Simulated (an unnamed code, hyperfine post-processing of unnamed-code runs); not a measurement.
**FeBO3: muon sites and local fields**

Wanted: stable muon positions in FeBO3, their energies and the fields they feel. The muon is a hydrogen atom in the runs.

Main program and level: unnamed code; DFT, PBE+U, plane-wave PAW, PAW set soft_2, collinear spin, scalar-relativistic.

## 1. The structure

The structure is trigonal, space group R-3c (No. 167). The conventional cell has a = 4.626 Å, b = 4.626 Å, c = 14.493 Å, α = 90.00°, β = 90.00°, γ = 120.00°. Nearest to Fe lie 6 O at 2.03 Å. O has 1 B at 1.38 Å and 2 Fe at 2.03 Å nearest. Nearest to B lie 3 O at 1.38 Å. Farther neighbours and most contacts between anions are not listed.

The magnetic order is assumed, not searched for: a collinear antiferromagnetic pattern that fits the cell.

## 2. The host

The host is run first, to get the moments from which the muon runs start.

The input, input.yaml:

```yaml
crystal:
  lattice:
    - [-2.313, -4.00623352, 0.0]
    - [-2.313, 1.33541117, 4.831]
    - [-4.626, 2.67082235, -4.831]
  atoms:
    - { symbol: Fe, position: [0.5, 0.5, 0.5], spin: 5.0 }
    - { symbol: Fe, position: [0.0, 0.0, 0.0], spin: 5.0 }
    - { symbol: Fe, position: [0.5, 0.5, 0.0], spin: -5.0 }
    - { symbol: Fe, position: [0.0, 0.0, 0.5], spin: -5.0 }
    - { symbol: O, position: [0.7019, 0.5, 0.75] }
    - { symbol: O, position: [0.2019, 0.0, 0.25] }
    - { symbol: O, position: [0.64905, 0.85095, 0.10095] }
    - { symbol: O, position: [0.14905, 0.35095, 0.60095] }
    - { symbol: O, position: [0.14905, 0.64905, 0.89905] }
    - { symbol: O, position: [0.64905, 0.14905, 0.39905] }
    - { symbol: O, position: [0.2981, 0.5, 0.25] }
    - { symbol: O, position: [0.7981, 0.0, 0.75] }
    - { symbol: O, position: [0.35095, 0.14905, 0.89905] }
    - { symbol: O, position: [0.85095, 0.64905, 0.39905] }
    - { symbol: O, position: [0.85095, 0.35095, 0.10095] }
    - { symbol: O, position: [0.35095, 0.85095, 0.60095] }
    - { symbol: B, position: [0.5, 0.0, 0.25] }
    - { symbol: B, position: [0.0, 0.5, 0.75] }
    - { symbol: B, position: [0.5, 0.0, 0.75] }
    - { symbol: B, position: [0.0, 0.5, 0.25] }
magnetization:
  spin_polarized: true
kpoints:
  mp_grid: { grid: [3, 2, 2] }
scf:
  lower_state_search: "off"
  occupations: { method: fermi_dirac, width: 0.05 }
hamiltonian:
  xc: pbe
  hubbard: [{ species: Fe, l: d, u_eff: 4 }]
output:
  efg:
    contact_densities: true
    quadrupole_moments_barn: { O: -0.02558, B: 0.04059 }
  forces: true
```

Launch:

```bash
> dft run input.yaml --threads 4 --pin off --max-ram 8192MiB --backend cpu --events-out ev --progress --plain --runs-dir out
```

Numbers of over 12 decimals in the logs are rounded to 6 here.

Output:

```text
[...]
Engine: dft, aarch64-unknown-linux-gnu
Pseudopotentials: kind: paw
Pseudopotential: Fe, paw, valence charge 16, recommended cutoff 420 eV (normal), Fe.paw
Pseudopotential: O, paw, valence charge 6, recommended cutoff 420 eV (normal), O.paw
Pseudopotential: B, paw, valence charge 3, recommended cutoff 420 eV (normal), B.paw
Functional definition: PBE
  parameter kappa = 0.804
  parameter beta = 0.066725
  exchange = pbe_x(kappa = kappa, mu = beta*pi^2/3)
  correlation = pbe_c(beta = beta)
Crystal: 20 atoms, lattice volume = 179.064 Å³
Basis set: ecut = 420 eV, 3491 PW (Γ), exchange–correlation on 64×80×100 points (8 copies of the dense FFT grid, shifted against one another)
Bands: 104, of which v1, the nominal top of the filled ones, is band 74 counted from 1 (73 counted from 0)
Symmetry: 4 space group operations
Space group: R-3 (ITA 148), of the structure as read, at distance tolerance 5.6e-5 Å
[...]
atom   6  O     -0.02561336    -0.04435932    -0.00000103
  atom   7  O     -0.02796372     0.04694623    -0.00152628
  atom   8  O     -0.02796372     0.04694623    -0.00152628
[...]
atom  17  B     -0.00087145    -0.00153635    -0.00000011
  atom  18  B     -0.00087145    -0.00153635    -0.00000011
  atom  19  B      0.00087145     0.00153635     0.00000011
  atom  20  B      0.00087145     0.00153635     0.00000011
  max |Σ_I F_I| component: 9.97e-18 eV/Å
--- PAW observables at the nuclei: V_zz in 10²¹ V/m², potentials from the cell's mean, atoms counted from 1 ---
[...]
atom   3  Fe V_zz =    -2.202407   η = 0.0144   by run symmetry: allowed
            electrostatic potential = -3201.132902 V   contact ρ = 100569.530237 e/Å³   contact ρ_s (e/Å³): all electrons +4.484561, valence -5.857417
  atom   4  Fe V_zz =    -2.202407   η = 0.0144   by run symmetry: allowed
            electrostatic potential = -3201.132902 V   contact ρ = 100569.530237 e/Å³   contact ρ_s (e/Å³): all electrons +4.484561, valence -5.857417
[...]
Occupation matrices written to <dir>
[key lines of the parts left out:]
SCF converged after 17 iterations
Magnetization: 0.0000 μB (74.0000 up, 74.0000 down)
Free energy (F): -25354.766659 eV
Fermi energy:    9.469358 eV
```

The job ended after 14 s (4 threads of Arm Neoverse V1, shared host; peak memory 0.94 GiB; 51 s of CPU time).

The magnetic ions carry 3.95 μB in their spheres.

The cell carries a net spin moment of 0.00 μB and an absolute one of 17.80 μB, so the moments cancel.

## 3. Start at (-0.011, 0.244, 0.379), cell charge +1

The muon is put 1.67 Å from its nearest atom, a rough guess at a bonding site. The cell has one electron fewer, as for a bare positive muon.

input.yaml, as its differences from that of step 2:

```diff
@@ -6,6 +6,6 @@
   atoms:
-    - { symbol: Fe, position: [0.5, 0.5, 0.5], spin: 5.0 }
-    - { symbol: Fe, position: [0.0, 0.0, 0.0], spin: 5.0 }
-    - { symbol: Fe, position: [0.5, 0.5, 0.0], spin: -5.0 }
-    - { symbol: Fe, position: [0.0, 0.0, 0.5], spin: -5.0 }
+    - { symbol: Fe, position: [0.5, 0.5, 0.5], spin: 4.0 }
+    - { symbol: Fe, position: [0.0, 0.0, 0.0], spin: 4.0 }
+    - { symbol: Fe, position: [0.5, 0.5, 0.0], spin: -4.0 }
+    - { symbol: Fe, position: [0.0, 0.0, 0.5], spin: -4.0 }
     - { symbol: O, position: [0.7019, 0.5, 0.75] }
@@ -26,4 +26,6 @@
     - { symbol: B, position: [0.0, 0.5, 0.25] }
+    - { symbol: H, position: [-0.01102, 0.24371, 0.3788] }
 magnetization:
   spin_polarized: true
+total_charge: 1
 kpoints:
@@ -41 +43,5 @@
   forces: true
+# [... lines on directions and stored grids left out ...]
+relax:
+  f_tol: 0.03
+  max_steps: 35
```

Output:

```text
[...]
Crystal: 21 atoms, lattice volume = 179.064 Å³
Basis set: ecut = 420 eV, 3491 PW (Γ), exchange–correlation on 64×80×100 points (8 copies of the dense FFT grid, shifted against one another)
Bands: 103, of which v1, the nominal top of the filled ones, is band 74 counted from 1 (73 counted from 0)
Symmetry: 1 space group operations
[...]
k-points: 8 of 12 (time reversal used)
[...]
Starting moments: Σ|m| = 16 μB on 4 of 21 sites
Starting magnetic order: compensated ferrimagnet; no operation exchanges its spin sublattices
[...]
SCF iter   1: F=—  HF=-25395.429281 eV  |F-HF|=—  |Δ(HF+E_count)|=         —  Δρ=2.49e-1 (↑2.49e-1 ↓2.45e-1)  dr2=3.34e2  dr2_m=2.24e1  M=0.070 μB ∫|m|=7.103 μB  β_m=0.30  ethr=3.10e-3  ⟨swp⟩=6.3  Hψ=6012  notcnv=0  defer=126
[...]
spin=Collinear: Kerker preconditioning applied to the charge; magnetization (m = ρ↑ − ρ↓) channel mixes plain (no charge-response kernel on spin).
SCF iter   2: F=—  HF=-25386.759986 eV  |F-HF|=—  |Δ(HF+E_count)|=    8.67e0  Δρ=1.13e-1 (↑1.12e-1 ↓1.13e-1)  dr2=5.17e1  dr2_m=5.09e0  M=0.000 μB ∫|m|=18.654 μB  β_m=0.30  ethr=3.10e-3  ⟨swp⟩=4.0  Hψ=3898  notcnv=0  defer=286
[...]
spin-set hold released at iteration 2 (the charge has settled, or the pull on large starting moments outlasts its swing): the magnetisation degrees of freedom join the quasi-Newton model from the next iteration; the mixer history was flushed
SCF iter   3: F=—  HF=-25376.579080 eV  |F-HF|=—  |Δ(HF+E_count)|=    1.02e1  Δρ=5.11e-2 (↑4.97e-2 ↓5.11e-2)  dr2=6.43e0  dr2_m=2.27e0  M=0.000 μB ∫|m|=17.848 μB  β_m=0.39  ethr=3.10e-3  ⟨swp⟩=3.0  Hψ=3264  notcnv=0  defer=368
[...]
SCF iter  11: F=-25377.932833 eV  HF=-25377.932836 eV  |F-HF|=2.43e-6  |Δ(HF+E_count)|=   3.65e-5  Δρ=5.80e-5 (↑5.80e-5 ↓5.37e-5)  dr2=1.55e-5  dr2_m=6.73e-7  M=0.000 μB ∫|m|=17.875 μB  ethr=1.52e-8  ⟨swp⟩=8.4  Hψ=10889  notcnv=0
SCF 1 converged in 11 iterations: F = -25377.932833 eV  dr2 = 1.55e-5
[...]
relax step   1: F+E_penalty+E_count = -25377.93283342 eV  Δ(F+E_penalty+E_count) = +0.000e0 eV  max|allowed force component| = 3.758e0 eV/Å  Δτ_max = 0.0000 Å  (11 SCF iters, dr2 threshold 2.25e-5 eV, accepted)
[...]
relax step   2: F+E_penalty+E_count = -25378.50553103 eV  Δ(F+E_penalty+E_count) = -5.727e-1 eV  max|allowed force component| = 2.293e0 eV/Å  Δτ_max = 0.1077 Å  (6 SCF iters, dr2 threshold 1.00e-4 eV, accepted)
[...]
Free energy (F): -25380.469823 eV
[...]
Internal energy: -25380.469823 eV  (E = F + TS)
E sigma→0 (E₀):  -25380.469823 eV
Fermi energy:    9.573437 eV
[...]
--- Forces (eV/Å), atoms counted from 1 ---
  atom   1  Fe    -0.00698898     0.00394831     0.00407169
  atom   2  Fe     0.00226475    -0.00128463     0.00284614
  atom   3  Fe     0.00670562     0.00269766    -0.00344962
  atom   4  Fe    -0.00573317    -0.00327530    -0.00036934
  atom   5  O      0.00019653    -0.00258604     0.00032693
  atom   6  O     -0.00316910    -0.00260791    -0.00119393
  atom   7  O     -0.00322699     0.00590275    -0.00117580
  atom   8  O      0.00261171     0.00161846    -0.00174968
[...]
atom  18  B      0.00037964     0.00001312    -0.00193981
  atom  19  B      0.00025961     0.00176838    -0.00069647
  atom  20  B     -0.00501145    -0.00137661     0.00178606
  atom  21  H      0.00633614     0.00501837    -0.01021667
  max |Σ_I F_I| component: 3.92e-5 eV/Å
[...]
atom   2  Fe V_zz =    -2.337077   η = 0.5914   by run symmetry: allowed
[...]
atom   3  Fe V_zz =    +3.377908   η = 0.8112   by run symmetry: allowed
[...]
--- Band table (eV; the first three rows and the last of 16) ---
[...]
Occupation matrices written to <dir>
--- Relaxed structure (14 steps of the walk, 13 accepted, 0 SCFs on fresh bases) ---
  F+E_penalty+E_count = -25380.46982325 eV   max|allowed force component| = 1.334e-2 eV/Å
  atoms:
    - { symbol: Fe, position: [0.500867, 0.520092, 0.513937] }
    - { symbol: Fe, position: [0.016577, -0.011743, -0.00147342] }
    - { symbol: Fe, position: [0.509820, 0.496104, 0.00293918] }
    - { symbol: Fe, position: [0.018585, -0.00196266, 0.512498] }
    - { symbol: O, position: [0.709128, 0.494412, 0.752258] }
    - { symbol: O, position: [0.202318, -0.00940933, 0.255279] }
    - { symbol: O, position: [0.652935, 0.843979, 0.099972] }
    - { symbol: O, position: [0.157632, 0.350431, 0.600910] }
    - { symbol: O, position: [0.156219, 0.640837, 0.902489] }
    - { symbol: O, position: [0.660406, 0.158709, 0.382171] }
    - { symbol: O, position: [0.316681, 0.509233, 0.257677] }
    - { symbol: O, position: [0.813868, 0.00607278, 0.757689] }
    - { symbol: O, position: [0.364232, 0.149016, 0.909236] }
    - { symbol: O, position: [0.865856, 0.656701, 0.407982] }
    - { symbol: O, position: [0.864794, 0.343085, 0.122413] }
    - { symbol: O, position: [0.370961, 0.865011, 0.605859] }
    - { symbol: B, position: [0.493644, -0.016407, 0.243693] }
    - { symbol: B, position: [0.00718979, 0.494472, 0.752108] }
    - { symbol: B, position: [0.516724, 0.00824588, 0.759789] }
    - { symbol: B, position: [0.021268, 0.512206, 0.259794] }
    - { symbol: H, position: [-0.230724, 0.234625, 0.281579] }
[key lines of the parts left out:]
SCF converged after 6 iterations
Magnetization: 0.0000 μB (74.0000 up, 74.0000 down)
```

The job ended after 2.1 min (4 threads; peak memory 0.96 GiB; 7.9 min of CPU time).

Relaxation path:

```tsv
step	energy less that of the first step (eV)	largest force component (eV/Å)
1	0.0000	3.7579
2	-0.5727	2.2927
3	-1.0552	1.3613
4	-1.4454	1.4493
5	-1.6966	2.4467
6	-2.0360	0.7116
7	-2.1949	0.6694
8	-2.3323	0.9190
9	-2.4501	0.5251
10	-2.5071	0.5212
11	-2.5004	0.5451
12	-2.5353	0.0898
13	-2.5367	0.0370
14	-2.5370	0.0133
```

Relaxation step 11 was tried and not accepted.

The atoms that moved most (Å):

```tsv
atom	dx	dy	dz	length
H21	0.979	0.608	0.426	1.229
O15	-0.113	-0.009	-0.142	0.182
O10	0.029	-0.078	0.128	0.153
Fe1	-0.113	0.061	0.030	0.132
B20	-0.123	-0.043	0.012	0.130
Fe4	-0.096	-0.044	-0.070	0.127
O16	-0.102	-0.048	0.044	0.121
O11	-0.100	-0.042	0.008	0.108
```

The relaxed structure:

```xyz
21
Lattice="-2.3130 -4.0062 0.0000 -2.3130 1.3354 4.8310 -4.6260 2.6708 -4.8310" Properties=species:S:1:pos:R:3 pbc="T T T"
Fe   -4.7390    0.0606    0.0297
Fe   -0.0044   -0.0860   -0.0496
Fe   -2.3403   -1.3721    2.3825
Fe   -2.4093    1.2917   -2.4854
O    -6.2637   -0.1715   -1.2457
O    -1.6271   -0.1413   -1.2787
O    -3.9248   -1.2217    3.5943
O    -3.9550    1.4414   -1.2101
O    -6.0185    2.6403   -1.2640
O    -3.6625   -1.4131   -1.0795
O    -3.1024    0.0995    1.2153
O    -5.4016   -1.2288   -3.6311
O    -5.3933    1.1682   -3.6726
O    -5.4090   -1.5022    1.2016
O    -3.3601   -2.6795    1.0661
O    -5.6615    1.2871    1.2520
B    -2.2312   -1.3487   -1.2565
B    -4.6396    2.6403   -1.2446
B    -4.7290   -0.0298   -3.6307
B    -2.4357    1.2927    1.2194
H    -1.3116    1.9897   -0.2268
```

Nearest to the muon at the end: O 1.05 Å, O 1.48 Å, B 1.86 Å, B 1.96 Å, O 2.32 Å, O 2.34 Å. Contact field -0.001 T.

Local field by direction of the up moments, on the Cartesian axes of the input's lattice (dipolar tensor of the spin density, contact field, Lorentz field 0.000 T):

```tsv
moments along	dipolar field (T)	|B| (T)	precession (MHz)
x	0.092, -0.711, -0.309	0.780	105.8
y	-0.711, 0.890, -0.142	1.147	155.5
z	-0.309, -0.142, -0.982	1.039	140.9
```

The relaxation ends 121 meV an atom lower, with a largest force component of 0.013 eV/Å.

## 4. Start at (0.874, 0.567, 0.807), cell charge +1

The muon is put 0.76 Å from its nearest atom, a rough guess at a bonding site. The cell has one electron fewer, as for a bare positive muon.

input.yaml, as its differences from that of step 3:

```diff
@@ -26,3 +26,3 @@
     - { symbol: B, position: [0.0, 0.5, 0.25] }
-    - { symbol: H, position: [-0.01102, 0.24371, 0.3788] }
+    - { symbol: H, position: [0.87434, 0.56702, 0.80667] }
 magnetization:
```

Output:

```text
[...]
Crystal: 21 atoms, lattice volume = 179.064 Å³
Basis set: ecut = 420 eV, 3491 PW (Γ), exchange–correlation on 64×80×100 points (8 copies of the dense FFT grid, shifted against one another)
Bands: 103, of which v1, the nominal top of the filled ones, is band 74 counted from 1 (73 counted from 0)
[... 1 set-up line as in the run before ...]
[...]
k-points: 8 of 12 (time reversal used)
[...]
Starting moments: Σ|m| = 16 μB on 4 of 21 sites
[...]
SCF iter   1: F=—  HF=-25386.929561 eV  |F-HF|=—  |Δ(HF+E_count)|=         —  Δρ=2.44e-1 (↑2.44e-1 ↓2.43e-1)  dr2=3.25e2  dr2_m=2.10e1  M=0.057 μB ∫|m|=7.305 μB  β_m=0.30  ethr=3.10e-3  ⟨swp⟩=5.9  Hψ=6442  notcnv=0  defer=107
[...]
- { symbol: Fe, position: [0.0047826, -0.012917, 0.498602] }
    - { symbol: O, position: [0.728807, 0.518569, 0.749128] }
    - { symbol: O, position: [0.212958, -0.00849539, 0.253213] }
    - { symbol: O, position: [0.660421, 0.842283, 0.103160] }
    - { symbol: O, position: [0.167765, 0.332877, 0.604063] }
    - { symbol: O, position: [0.173538, 0.644887, 0.899695] }
    - { symbol: O, position: [0.659647, 0.142037, 0.401858] }
    - { symbol: O, position: [0.295455, 0.492340, 0.250996] }
    - { symbol: O, position: [0.791393, -0.018358, 0.755619] }
    - { symbol: O, position: [0.348191, 0.151056, 0.899061] }
    - { symbol: O, position: [0.850543, 0.639709, 0.401002] }
    - { symbol: O, position: [0.852452, 0.344402, 0.100619] }
    - { symbol: O, position: [0.348510, 0.840366, 0.603475] }
    - { symbol: B, position: [0.511385, -0.00894401, 0.252549] }
    - { symbol: B, position: [0.039222, 0.489344, 0.752053] }
    - { symbol: B, position: [0.490790, -0.00130215, 0.750465] }
    - { symbol: B, position: [-0.00308925, 0.493155, 0.251131] }
    - { symbol: H, position: [0.729409, 0.708771, 0.768654] }
[key lines of the parts left out:]
SCF converged after 6 iterations
Magnetization: -0.0000 μB (74.0000 up, 74.0000 down)
Free energy (F): -25380.433447 eV
Fermi energy:    9.578986 eV
```

Run time: 1.9 min. Hardware: 4 threads; peak memory 0.96 GiB; 7.1 min of CPU time.

Step by step:

```tsv
step	energy less that of the first step (eV)	largest force component (eV/Å)
1	0.0000	41.2683
2	-6.5274	11.6099
3	-8.2529	5.7642
4	-9.2352	2.4851
5	-9.7655	1.9665
6	-10.1656	1.6315
7	-10.4036	0.9825
8	-10.4930	0.2038
9	-10.5008	0.4524
10	-10.4962	0.5457
11	-10.5083	0.0437
12	-10.5087	0.0234
```

Relaxation step 10 was tried and not accepted.

The atoms that moved most (Å):

```tsv
atom	dx	dy	dz	length
H21	0.183	0.668	0.868	1.111
B18	-0.076	-0.166	-0.061	0.192
O5	-0.101	-0.085	0.094	0.162
O8	-0.016	-0.091	-0.102	0.138
O12	0.032	0.017	-0.116	0.121
Fe3	-0.050	0.017	-0.105	0.117
O9	-0.050	-0.102	-0.023	0.116
Fe1	0.099	-0.044	-0.004	0.108
```

The relaxed structure:

```xyz
21
Lattice="-2.3130 -4.0062 0.0000 -2.3130 1.3354 4.8310 -4.6260 2.6708 -4.8310" Properties=species:S:1:pos:R:3 pbc="T T T"
Fe   -4.5270   -0.0437   -0.0036
Fe   -0.0770   -0.0225   -0.0566
Fe   -2.3629   -1.3181    2.3110
Fe   -2.2877    1.2953   -2.4711
O    -6.3506   -0.2265   -1.1138
O    -1.6443   -0.1882   -1.2643
O    -3.9530   -1.2455    3.5707
O    -3.9524    1.3858   -1.3101
O    -6.0550    2.5689   -1.2310
O    -3.7133   -1.3797   -1.2552
O    -2.9833    0.1442    1.1659
O    -5.2835   -1.1769   -3.7391
O    -5.3138    1.2080   -3.6136
O    -5.3020   -1.4822    1.1532
O    -3.2338   -2.6865    1.1777
O    -5.5415    1.3378    1.1444
B    -2.3304   -1.3862   -1.2633
B    -4.7016    2.5049   -1.2691
B    -4.6038    0.0364   -3.6318
B    -2.2953    1.3417    1.1692
H    -6.8823    0.0773   -0.2893
```

Nearest to the muon at the end: O 1.03 Å, O 1.56 Å, B 1.86 Å, B 1.97 Å, O 2.32 Å, O 2.33 Å. Contact field 0.007 T.

Local field by direction of the up moments, on the Cartesian axes of the input's lattice (dipolar tensor of the spin density, contact field, Lorentz field 0.000 T):

```tsv
moments along	dipolar field (T)	|B| (T)	precession (MHz)
x	1.301, -0.011, 0.008	1.308	177.3
y	-0.011, -0.315, 0.336	0.456	61.8
z	0.008, 0.336, -0.986	1.035	140.2
```

The relaxation ends 500 meV an atom lower, with a largest force component of 0.023 eV/Å.

## 5. The sites together

```tsv
start	cell charge	energy above the lowest of this charge (eV)	nearest atoms (Å)	contact field (T)	precession, moments along x, y, z (MHz)
1	+1	0.00	O 1.05, O 1.48	-0.001	105.8, 155.5, 140.9
2	+1	0.04	O 1.03, O 1.56	0.007	177.3, 61.8, 140.2
```

## 6. What came out

- lowest site found: O 1.05, O 1.48 Å; precession 105.8, 155.5, 140.9 MHz for moments along x, y, z

In words: The positive muon binds to one O at 1.05 Å. With the assumed pattern its spin would precess in zero field at 106, 155 or 141 MHz for moments along x, y or z. The field hangs on the pattern, which need not be the crystal's real order. Only a few starting points were tried, so a lower site may exist. The muon is held at rest: its zero-point motion, several tenths of an eV, can reorder sites and changes contact couplings. A charged cell sits in a uniform background, and the muon's images lie only 4.6 Å apart, which can shift site energies by tenths of an eV.

[Logs are printed without paths, hosts, clocks, repeated set-up lines and the standing remarks that a program may print on its own settings, such as how far it seeks lower states.]

[Hosts, paths, dates, database ids (printed as entryN), source tags and the programs' standing remarks are cut or masked in the printed files.]
